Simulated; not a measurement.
# Straining MoS2 (P-6m2): density functionals against G0W0

Aim: how the gap of MoS2 (P-6m2) follows strain, by a semilocal functional, a hybrid and G0W0.

Main program and level: unnamed code; a semilocal functional, HSE06 and G0W0, plane waves, PAW.

### 1. Starting point

Symmetry: P-6m2, No. 187, hexagonal system. The conventional cell has a = 3.184 Å, b = 3.184 Å, c = 28.387 Å, α = 90.00°, β = 90.00°, γ = 120.00°. Nearest to Mo lie 6 S at 2.41 Å. Mo has 6 S at 2.41 Å nearest. Nearest to S lie 3 Mo at 2.41 Å. S has 3 Mo at 2.41 Å nearest. S has 3 Mo at 2.41 Å nearest. Farther neighbours and most contacts between anions are not listed.

The start is the Materials Project's (PBE, PBE+U or r2SCAN) relaxed structure. This is not the form that MoS2 usually takes at ambient conditions.

### 2. Unstrained: relaxing the ions

Gaps follow bond lengths, so the structure is brought to rest first.

This step: DFT, LDA, plane waves, PAW; PAW set soft_1.

input.yaml reads:

```yaml
crystal:
  lattice:
    - [3.1840155185, 0.0, 0.0]
    - [-1.5920077592, 2.757438325, 0.0]
    - [0.0, 0.0, 28.3873198]
  atoms:
    - { symbol: Mo, position: [0.66666667, 0.33333333, 0.0] }
    - { symbol: Mo, position: [0.33333333, 0.66666667, 0.77183523] }
    - { symbol: Mo, position: [0.33333333, 0.66666667, 0.22816477] }
    - { symbol: S, position: [0.33333333, 0.66666667, 0.05466588] }
    - { symbol: S, position: [0.66666667, 0.33333333, 0.82650691] }
    - { symbol: S, position: [0.66666667, 0.33333333, 0.28281249] }
    - { symbol: S, position: [0.33333333, 0.66666667, 0.94533412] }
    - { symbol: S, position: [0.66666667, 0.33333333, 0.71718751] }
    - { symbol: S, position: [0.66666667, 0.33333333, 0.17349309] }
kpoints:
  mp_grid: { grid: [9, 9, 2] }
hamiltonian:
  xc: lda
  pseudopotentials: { kind: paw, paw: { folder: soft_1 }, xc_functional: pbe }
scf:
  occupations: { method: fermi_dirac, width: 0.02 }
relax:
  f_tol: 0.01
output:
  write_density: true
  write_potential: true
  elf: true
  volumetric_format: npy
```

Launch:

```console
> dft run input.yaml --threads 3 --pin off --max-ram 92160MiB --backend cuda --events-out ev --progress --plain --runs-dir out --devices 1 --max-vram 13GiB
```

Numbers of over 12 decimals in the logs are rounded to 6 here.

Output:

```text
GPUs: using 1 of 1 available (devices: 1).
Engine: dft, x86_64-unknown-linux-gnu
Pseudopotentials: kind: paw
Pseudopotential: Mo, paw, valence charge 14, recommended cutoff 420 eV (normal), soft_1/Mo.paw
Pseudopotential: S, paw, valence charge 6, recommended cutoff 420 eV (normal), soft_1/S.paw
Functional definition: SPW92
  exchange = slater_x
  correlation = pw_c
device memory: the entry about to start is reckoned to put 3.3 GiB on a device that reports 49.9 GiB free (of which the cap on the GPU budget leaves the run 13.0 GiB)
GPU FFT provider: cuFFT
GPU libraries: cuBLAS 13.8.2, cuFFT 12.4.0, cuSOLVER 12.3.4
Crystal: 9 atoms, lattice volume = 249.233 Å³
Basis set: ecut = 420 eV, 4895 PW (Γ)
Bands: 48, of which v1, the nominal top of the filled ones, is band 39 counted from 1 (38 counted from 0)
Symmetry: 12 space group operations
Space group: P-6m2 (ITA 187), of the structure as read, at distance tolerance 6.3e-5 Å
k-points: 24 of 162 (time reversal used)
Non-local potential: Mo, projectors of the file, l = 0: 3, l = 1: 2, l = 2: 2, l = 3: 1
Non-local potential: S, projectors of the file, l = 0: 2, l = 1: 2, l = 2: 1
PAW form: soft (Blöchl's): semilocal exchange-correlation on the pseudo side does not see the compensation charge
PAW frozen core: Mo, regenerated for the run's functional, and the local potential with it (the file was generated under x = pbe(κ = 0.804, μ = 0.219515), c = pbe(β = 0.066725))
PAW frozen core: S, regenerated for the run's functional, and the local potential with it (the file was generated under x = pbe(κ = 0.804, μ = 0.219515), c = pbe(β = 0.066725))
PAW one-centre angular grid: Mo, 590 points (default); XC on 64 Gauss nodes
PAW one-centre angular grid: S, 110 points (default); XC on 64 Gauss nodes
Initial density: superposition of atomic densities (neutral atoms: chi_scale 0, normalization atom)
Initial wavefunctions: pseudopotential atomic-orbital guess
GPU buffer pool allocated for 110592 grid points (all kernels)
GPU transforms: local potential and band sums: pruned to the plane-wave sphere, on 24×24×192
Functional: x = slater, c = lda
SCF iter   1: F=—  HF=-19759.001621 eV  |F-HF|=—  |Δ(HF+E_count)|=         —  Δρ=7.07e-2  dr2=1.89e1  ethr=3.10e-3  ⟨swp⟩=12.2  Hψ=6682  notcnv=0
preconditioner: auto → Resta (q_TF=auto, 2.248 Å⁻¹)  ε∞=5.1  [insulator: Δε(μ)=1.271 eV  Ē_g=8.558 eV  σ=0.020 eV  W_gap=1.00  n_scr=20 (ndim 8)  ℏωp=17.3 eV  f_vac=0.320  D(μ)=0.00/eV (n_scr^D=0)  ε∞_Penn≈5.1  vacuum switching on, ρ_ref=5.3e-3 e/Å³]
SCF iter   2: F=—  HF=-19755.293796 eV  |F-HF|=—  |Δ(HF+E_count)|=    3.71e0  Δρ=2.85e-2  dr2=5.28e0  ethr=3.10e-3  ⟨swp⟩=4.0  Hψ=2977  notcnv=0  defer=24
[...]
NSCF: frozen V_eff on 24 k-points, pencils in batches of 32, up to order 192
[...]
WARN: The output density's exchange-correlation potential varies sharply where the density is thin. Do not read a vacuum level from v_tot or v_xc, or from such a field of the output density. On a cell that repeats whose density bears no net charge and no dipole along the vacuum's axis use v_es (v_loc + v_h of the components); under efield.dipole_correction with no amplitude use v_es + v_field, which holds any externa [...]
SCF converged after 7 iterations
Free energy (F): -19754.526159 eV
Harris-Foulkes:  -19754.526159 eV  (|F-HF|=4.49e-9)
Internal energy: -19754.526159 eV  (E = F + TS)
E sigma→0 (E₀):  -19754.526159 eV
Fermi energy:    5.403247 eV
--- Per-component energies (eV) ---
  E_band       = -934.652806
  E_kinetic    = 1907.402247
  E_local      = -50262.614511  (includes V_loc(G=0)·N_el)
  E_nonlocal   = 672.672050
  E_hartree    = 24228.063245
  E_xc         = -1056.730663
  E_vxc        = -1158.215443  (∫ρ·V_xc dr)
  E_paw        = -12760.399509  (= ΣΔE_a)
  E_vpaw       = -550.045187  (= ΣTr[D̂ρ^β])
  E_aug_tail   = 0.000114  (compensation charges beyond the density's cutoff)
  E_ewald      = 17514.743236
  E_core_change = 2.337633  (= ΣΔE_core)
  E_smearing   = -0.000000  (= −TS)
  E_closure    = -0.000000  (closes the sum)
  Σ components = -19754.526159   (vs F -19754.526159, Δ=0.00e0)
--- Forces (eV/Å), atoms counted from 1 ---
  atom   1  Mo    -0.00000000     0.00000000     0.00000000
  atom   2  Mo     0.00000000    -0.00000000    -0.00070518
  atom   3  Mo     0.00000000    -0.00000000     0.00070518
  atom   4  S      0.00000000     0.00000000     0.00000876
  atom   5  S      0.00000000    -0.00000000    -0.00100427
  atom   6  S     -0.00000000    -0.00000000     0.00092987
  atom   7  S      0.00000000     0.00000000    -0.00000876
  atom   8  S     -0.00000000    -0.00000000    -0.00092987
  atom   9  S      0.00000000    -0.00000000     0.00100427
  max |Σ_I F_I| component: 5.09e-17 eV/Å
--- Band table (eV; the first three rows and the last of 24) ---
  k-point 0: bands = [... 35 lower, 3.4148, 4.0840, 4.7329, 5.0483, 6.9698, 6.9698, 6.9901, 6.9901, ... 5 higher]
  k-point 1: bands = [... 35 lower, 3.4148, 4.0840, 4.7329, 5.0483, 6.9698, 6.9698, 6.9901, 6.9901, ... 5 higher]
  k-point 2: bands = [... 35 lower, 3.6451, 4.0421, 4.4961, 4.6499, 6.7892, 6.8117, 6.8434, 6.8871, ... 5 higher]
  k-point 23: bands = [... 35 lower, 2.3170, 4.0832, 4.1574, 4.2271, 5.7923, 5.7949, 5.7951, 6.8783, ... 5 higher]
--- Relaxed structure (9 steps of the walk, 7 accepted, 0 SCFs on fresh bases) ---
  F+E_penalty+E_count = -19754.52615851 eV   max|allowed force component| = 1.004e-3 eV/Å
  atoms:
    - { symbol: Mo, position: [0.666667, 0.333333, -1.0863839446304438e-19] }
    - { symbol: Mo, position: [0.333333, 0.666667, 0.789339] }
    - { symbol: Mo, position: [0.333333, 0.666667, 0.210661] }
    - { symbol: S, position: [0.333333, 0.666667, 0.054000] }
    - { symbol: S, position: [0.666667, 0.333333, 0.843357] }
    - { symbol: S, position: [0.666667, 0.333333, 0.264572] }
    - { symbol: S, position: [0.333333, 0.666667, 0.946000] }
    - { symbol: S, position: [0.666667, 0.333333, 0.735428] }
    - { symbol: S, position: [0.666667, 0.333333, 0.156643] }
```

Elapsed: 16 s, on 1 × NVIDIA H100 80GB HBM3 (shared by 6 runs) with 3 threads of AMD EPYC 7R13 (Zen 3), shared host; peak memory 1.1 GiB.

Relaxation path:

```csv
step,energy less that of the first step (eV),largest force component (eV/Å)
1,0.0000,0.3945
2,-0.0431,0.1888
3,-0.0722,0.0851
4,-0.0783,0.0362
5,-0.0801,0.0127
6,-0.0800,0.0391
7,-0.0801,0.0126
8,-0.0800,0.0390
9,-0.0801,0.0010
```

Relaxation steps 6, 8 were tried and not accepted.

The run keeps the 12 symmetry operations that it works with, so distortions that break them were not tested.

The atoms that moved most (Å):

```csv
atom,dx,dy,dz,length
S8,0.000,0.000,0.518,0.518
S6,0.000,0.000,-0.518,0.518
Mo2,0.000,0.000,0.497,0.497
Mo3,0.000,0.000,-0.497,0.497
S5,0.000,0.000,0.478,0.478
S9,0.000,0.000,-0.478,0.478
S7,0.000,0.000,0.019,0.019
S4,0.000,0.000,-0.019,0.019
```

### 3. Unstrained: LDA

input.yaml reads:

```yaml
crystal:
  lattice:
    - [3.1840155185, 0.0, 0.0]
    - [-1.5920077592, 2.757438325, 0.0]
    - [0.0, 0.0, 28.3873198]
  atoms:
    - { symbol: Mo, position: [0.6666666667, 0.3333333333, 0.0] }
    - { symbol: Mo, position: [0.3333333333, 0.6666666667, 0.7893385605] }
    - { symbol: Mo, position: [0.3333333333, 0.6666666667, 0.2106614395] }
    - { symbol: S, position: [0.3333333333, 0.6666666667, 0.0540000712] }
    - { symbol: S, position: [0.6666666667, 0.3333333333, 0.843356635] }
    - { symbol: S, position: [0.6666666667, 0.3333333333, 0.2645720839] }
    - { symbol: S, position: [0.3333333333, 0.6666666667, 0.9459999288] }
    - { symbol: S, position: [0.6666666667, 0.3333333333, 0.7354279161] }
    - { symbol: S, position: [0.6666666667, 0.3333333333, 0.156643365] }
kpoints:
  mp_grid: { grid: [12, 12, 2] }
  band_path:
    path:
      - [0.0, 0.0, 0.0]
      - [0.5, 0.0, 0.0]
      - [0.33333333, 0.33333333, 0.0]
      - [0.0, 0.0, 0.5]
      - [0.5, 0.0, 0.5]
      - [0.33333333, 0.33333333, 0.5]
    npoints: 1
hamiltonian:
  xc: lda
  pseudopotentials: { kind: paw, paw: { folder: soft_1 }, xc_functional: pbe }
scf:
  occupations: { method: fermi_dirac, width: 0.02 }
  n_extra_bands: 7
output:
  eigenvalues: true
  forces: true
  stress: true
```

Output:

```text
[...]
GPUs: using 1 of 1 available (devices: 1).
[...]
GPU FFT provider: cuFFT
GPU libraries: cuBLAS 13.8.2, cuFFT 12.4.0, cuSOLVER 12.3.4
Crystal: 9 atoms, lattice volume = 249.233 Å³
Basis set: ecut = 420 eV, 4895 PW (Γ)
Bands: 46, of which v1, the nominal top of the filled ones, is band 39 counted from 1 (38 counted from 0)
Symmetry: 12 space group operations
[...]
k-points: 38 of 288 (time reversal used)
[...]
GPU buffer pool allocated for 110592 grid points (all kernels)
[...]
SCF iter   1: F=—  HF=-19759.012364 eV  |F-HF|=—  |Δ(HF+E_count)|=         —  Δρ=7.05e-2  dr2=1.86e1  ethr=3.10e-3  ⟨swp⟩=8.6  Hψ=8955  notcnv=0
[...]
SCF iter  12: F=-19754.526440 eV  HF=-19754.526440 eV  |F-HF|=1.03e-9  |Δ(HF+E_count)|=   1.25e-8  Δρ=8.75e-7  dr2=4.88e-9  ethr=1.28e-10  ⟨swp⟩=14.1  Hψ=8466  notcnv=0
SCF 1 converged in 12 iterations: F = -19754.526440 eV  dr2 = 4.88e-9
[...]
NSCF: frozen V_eff on 6 k-points
SCF converged after 12 iterations
Free energy (F): -19754.526440 eV
[...]
Internal energy: -19754.526440 eV  (E = F + TS)
E sigma→0 (E₀):  -19754.526440 eV
Fermi energy:    5.403144 eV
[...]
--- Forces (eV/Å), atoms counted from 1 ---
  atom   1  Mo    -0.00000000     0.00000000     0.00000000
  atom   2  Mo     0.00000000    -0.00000000    -0.00081837
  atom   3  Mo     0.00000000    -0.00000000     0.00081837
  atom   4  S      0.00000000     0.00000000    -0.00038451
  atom   5  S     -0.00000000    -0.00000000    -0.00139534
  atom   6  S      0.00000000    -0.00000000     0.00051170
  atom   7  S      0.00000000     0.00000000     0.00038451
  atom   8  S      0.00000000    -0.00000000    -0.00051170
  atom   9  S     -0.00000000    -0.00000000     0.00139534
  max |Σ_I F_I| component: 5.55e-17 eV/Å
--- Stress (GPa, compression-positive) ---
       -3.513466       0.000000       0.000000
        0.000000      -3.513466       0.000000
        0.000000       0.000000       0.020962
  P = ⅓ Tr σ = -2.3353 GPa (-23.353 kbar)
--- Band table (eV; the first three rows and the last of 38) ---
  k-point 0: bands = [... 35 lower, 3.4147, 4.0839, 4.7328, 5.0482, 6.9696, 6.9696, 6.9900, 6.9900, ... 3 higher]
  k-point 1: bands = [... 35 lower, 3.4147, 4.0839, 4.7328, 5.0482, 6.9696, 6.9696, 6.9900, 6.9900, ... 3 higher]
  k-point 2: bands = [... 35 lower, 3.5966, 4.0676, 4.6080, 4.8218, 6.8549, 6.8713, 6.8877, 7.0712, ... 3 higher]
  k-point 37: bands = [... 35 lower, 2.3169, 4.0830, 4.1572, 4.2269, 5.7922, 5.7948, 5.7951, 6.8782, ... 3 higher]
```

It took 17 s on 1 × NVIDIA H100 80GB HBM3 (shared by 6 runs) with 3 threads; peak memory 0.93 GiB; 32 s of CPU time.

Numbers from this step:

```
pressure             : -2.335 GPa
gap                  : 0.7440 eV
valence top at       : Γ
conduction bottom at : K
least direct gap     : 1.565 eV
```

The gap is indirect, with the least direct gap 0.82 eV higher.

### 4. Unstrained: G0W0

Now the one-shot GW correction: screening in the RPA, then the self-energy of the levels asked for. This step takes PAW set soft_1 files.

This step: G0W0 on LDA, plane waves, PAW; PAW set soft_1.

input.yaml, the sections that differ from step 3:

```yaml
kpoints:
  mp_grid: { grid: [6, 6, 1] }
scf:
  occupations: { method: fixed }
gw:
  n_empty_bands: 937
  ecut_chi: 140
  qp_bands: [v3, c3]
  qp_kpoints: band_edges
  screening: { model: contour_deformation }
# crystal, hamiltonian: as in step 3
# output: removed
```

Output:

```text
GPUs: using 1 of 1 available (devices: 1).
[...]
GPU FFT provider: cuFFT
GPU libraries: cuBLAS 13.8.2, cuFFT 12.4.0, cuSOLVER 12.3.4
Crystal: 9 atoms, lattice volume = 249.233 Å³
Basis set: ecut = 420 eV, 4895 PW (Γ)
Bands: 48, of which v1, the nominal top of the filled ones, is band 39 counted from 1 (38 counted from 0)
Symmetry: 12 space group operations
[...]
k-points: 7 of 36 (time reversal used)
[...]
GPU buffer pool allocated for 110592 grid points (all kernels)
[...]
SCF iter   1: F=—  HF=-19759.004951 eV  |F-HF|=—  |Δ(HF+E_count)|=         —  Δρ=7.04e-2  dr2=1.86e1  ethr=3.10e-3  ⟨swp⟩=5.7  Hψ=1494  notcnv=0  defer=27
[...]
SCF iter  11: F=-19754.524279 eV  HF=-19754.524279 eV  |F-HF|=1.88e-8  |Δ(HF+E_count)|=   2.50e-8  Δρ=4.51e-6  dr2=7.56e-8  ethr=1.28e-10  ⟨swp⟩=12.4  Hψ=1571  notcnv=0
SCF 1 converged in 11 iterations: F = -19754.524279 eV  dr2 = 7.56e-8
[...]
G₀W₀ screening: q 1/7
[... further progress lines ...]
SCF converged after 11 iterations
Free energy (F): -19754.524279 eV
[...]
Internal energy: -19754.524279 eV  (E = F + TS)
E sigma→0 (E₀):  -19754.524279 eV
Fermi energy:    5.047478 eV
[...]
--- Band table (eV; the first three rows and the last of 7) ---
  k-point 0: bands = [... 35 lower, 3.4145, 4.0834, 4.7321, 5.0475, 6.9695, 6.9695, 6.9900, 6.9900, ... 5 higher]
  k-point 1: bands = [... 35 lower, 3.6173, 3.9194, 4.1595, 4.2037, 6.5154, 6.6400, 6.7643, 6.7678, ... 5 higher]
  k-point 2: bands = [... 35 lower, 2.9113, 3.1612, 3.2997, 3.3719, 6.3704, 6.4043, 6.4507, 6.5225, ... 5 higher]
  k-point 6: bands = [... 35 lower, 2.3169, 4.0844, 4.1586, 4.2283, 5.7916, 5.7941, 5.7944, 6.8783, ... 5 higher]
--- G₀W₀: contour deformation, 8 samples at zero and on the imaginary axis and 2 off it, 36 q-points, 937 empty bands' worth ---
  eigenvalues of the whole cell's RPA ε∞ on this k-mesh (on a slab, of 1 + 4πα/V) = 2.1428, 10.5089, 10.5089; static W/v taken at q = 0 is 0.209120
  bands read: the sum over 976 bands ends inside a degenerate multiplet in 1 slot, whose members it reads at an even weight; the widest, k=0: bands 976 to 977 (counted from 1) at 1/2 each
  gw.qp_kpoints: band_edges: 7 of 7 stored k-points solved, in 1 pass; an edge of the gap read off the rows below is read off those points alone
    ik  band        ε_KS         Σx   Σc(E_QP)       V_xc       Z   E_QP_lin       E_QP  E_QP is
     0    37      4.0834   -18.5829     0.8254   -17.7743  0.7227     4.1001     4.1001  root
     0    38      4.7321   -19.1390     0.6733   -18.4217  0.7302     4.6882     4.6882  root
     0    39      5.0475   -19.5552     0.3754   -19.2029  0.7302     5.0706     5.0706  root
     0    40      6.9695   -13.7068    -4.4069   -18.6156  0.7330     7.4781     7.4714  root
     0    41      6.9695   -13.7068    -4.4069   -18.6156  0.7330     7.4781     7.4714  root
     0    42      6.9900   -13.6524    -4.3998   -18.5658  0.7281     7.5104     7.5035  root
     1    37      3.9194   -19.1320     0.9553   -18.1959  0.7213     3.9386     3.9386  root
     1    38      4.1595   -19.2151     0.9336   -18.2398  0.7263     4.1179     4.1179  root
[...]
6    39      4.2283   -19.4811     0.3009   -19.3249  0.7287     4.3728     4.3731  root
     6    40      5.7916   -16.0396    -3.9974   -20.6305  0.7264     6.3932     6.3851  root
     6    41      5.7941   -16.0317    -3.9892   -20.6312  0.7218     6.4134     6.4044  root
     6    42      5.7944   -16.0287    -3.9891   -20.6278  0.7219     6.4135     6.4044  root
```

Elapsed: 71 s, on 1 × NVIDIA H100 80GB HBM3 (shared by 6 runs) with 3 threads; peak memory 2.9 GiB; 1.9 min of CPU time.

This step gave:

```
bands summed                                 : 976
RPA ε∞ on this mesh (eigenvalues)            : 2.143, 10.51, 10.51
plane waves in the screening matrix          : 889
q-points in the mesh                         : 36
G0W0 gap on the mesh                         : 1.315 eV
k of the valence top                         : 0, 0, 0
k of the conduction bottom                   : 0.3333, 0.3333, 0
starting gap on the mesh                     : 0.7441 eV
Z at the valence top                         : 0.7302
Z at the conduction bottom                   : 0.7264
least direct G0W0 gap on the computed points : 2.012 eV
```

The gap on the mesh goes from 0.74 eV to 1.31 eV, a correction of +0.57 eV. Between the two edge states, bare exchange in place of the xc potential would open the gap by 4.94 eV, and correlation takes back 4.37 eV.

### 5. Unstrained: HSE06

The screened hybrid is the usual rung above semilocal functionals: a quarter of exact exchange, cut off beyond a few ångström.

This step: DFT, HSE06, plane waves, PAW; PAW set soft_1.

Edit input.yaml of step 4 so:

```diff
@@ -17,12 +17,18 @@
   mp_grid: { grid: [6, 6, 1] }
+  band_path:
+    path:
+      - [0.0, 0.0, 0.0]
+      - [0.5, 0.0, 0.0]
+      - [0.33333333, 0.33333333, 0.0]
+      - [0.0, 0.0, 0.5]
+      - [0.5, 0.0, 0.5]
+      - [0.33333333, 0.33333333, 0.5]
+    npoints: 1
 hamiltonian:
-  xc: lda
-  pseudopotentials: { kind: paw, paw: { folder: soft_1 }, xc_functional: pbe }
+  xc: hse06
+  pseudopotentials: { kind: paw, paw: { folder: soft_1 } }
 scf:
   occupations: { method: fixed }
-gw:
-  n_empty_bands: 937
-  ecut_chi: 140
-  qp_bands: [v3, c3]
-  qp_kpoints: band_edges
-  screening: { model: contour_deformation }
+  n_extra_bands: 7
+output:
+  eigenvalues: true
```

Output:

```text
[...]
GPUs: using 1 of 1 available (devices: 1).
[...]
davidson cushion auto → on  (no smearing: the cushion is to keep the highest requested band from converging to the state above it; pin scf.eigensolver.cushion to override)
[...]
GPU FFT provider: cuFFT
GPU libraries: cuBLAS 13.8.2, cuFFT 12.4.0, cuSOLVER 12.3.4
Crystal: 9 atoms, lattice volume = 249.233 Å³
Basis set: ecut = 420 eV, 4895 PW (Γ)
Bands: 46, of which v1, the nominal top of the filled ones, is band 39 counted from 1 (38 counted from 0)
Symmetry: 12 space group operations
[...]
k-points: 7 of 36 (time reversal used)
[...]
GPU buffer pool allocated for 110592 grid points (all kernels)
[...]
SCF iter  10: F=-20288.358540 eV  HF=-20288.358541 eV  |F-HF|=1.08e-6  |Δ(HF+E_count)|=   5.92e-6  Δρ=4.66e-5  dr2=3.96e-6  ethr=7.83e-8  ⟨swp⟩=3.0  Hψ=799  notcnv=0
SCF 1 stopped early in 10 iterations: F = -20288.358540 eV  dr2 = 3.96e-6
[...]
hybrid SCF converged: 2 outer / 15 inner (+10 warm-up), last move |dexx| = 5.07e-5 eV, tail = 2.06e-7 eV
Stability not checked: this state was not tested for a lower state beside it, because the functional holds exact exchange (a hybrid, or Hartree-Fock), whose exchange loop this test does not read (fock_operator; see scf.lower_state_search)
Free energy (F): -20297.439201 eV
Frozen-core exchange: fock
[...]
Internal energy: -20297.439201 eV  (E = F + TS)
E sigma→0 (E₀):  -20297.439201 eV
Fermi energy:    4.877450 eV
[...]
--- Band table (eV; the first three rows and the last of 7) ---
  k-point 0: bands = [... 35 lower, 3.0117, 3.8690, 4.5205, 4.8775, 7.5363, 7.5363, 7.5581, 7.5581, ... 3 higher]
  k-point 1: bands = [... 35 lower, 3.2108, 3.6533, 3.8963, 3.9718, 7.0333, 7.1770, 7.3036, 7.3401, ... 3 higher]
  k-point 2: bands = [... 35 lower, 2.4225, 2.8314, 2.9663, 3.0462, 6.8434, 6.9044, 6.9288, 7.0050, ... 3 higher]
  k-point 6: bands = [... 35 lower, 1.7302, 3.9468, 4.0201, 4.0893, 6.0976, 6.1015, 6.1018, 7.5410, ... 3 higher]
```

It took 20 s on 1 × NVIDIA H100 80GB HBM3 (shared by 6 runs) with 3 threads; peak memory 1.5 GiB; 39 s of CPU time.

This step gave:

```
gap                     : 1.220 eV
valence top at          : k = Γ
conduction bottom at    : K
least direct gap        : 2.008 eV
exact-exchange fraction : 0.25
```

The gap stands +0.48 eV against LDA.

(Continued in part 2 of 4.)

[Paths, hosts, dates, memory and timing lines, banners, echoed tables and standing remarks are left out of the program output.]

[Logs are printed without paths, hosts, clocks, repeated set-up lines and the standing remarks that a program may print on its own settings, such as how far it seeks lower states.]

[Runs of the session that timed out or met a known fault of the program may be left out.]

[Cells called generated may have been cut or substituted from an entry of the Crystallography Open Database or the Materials Project.]

[Hosts, paths, dates, database ids (printed as entryN), source tags and the programs' standing remarks are cut or masked in the printed files.]
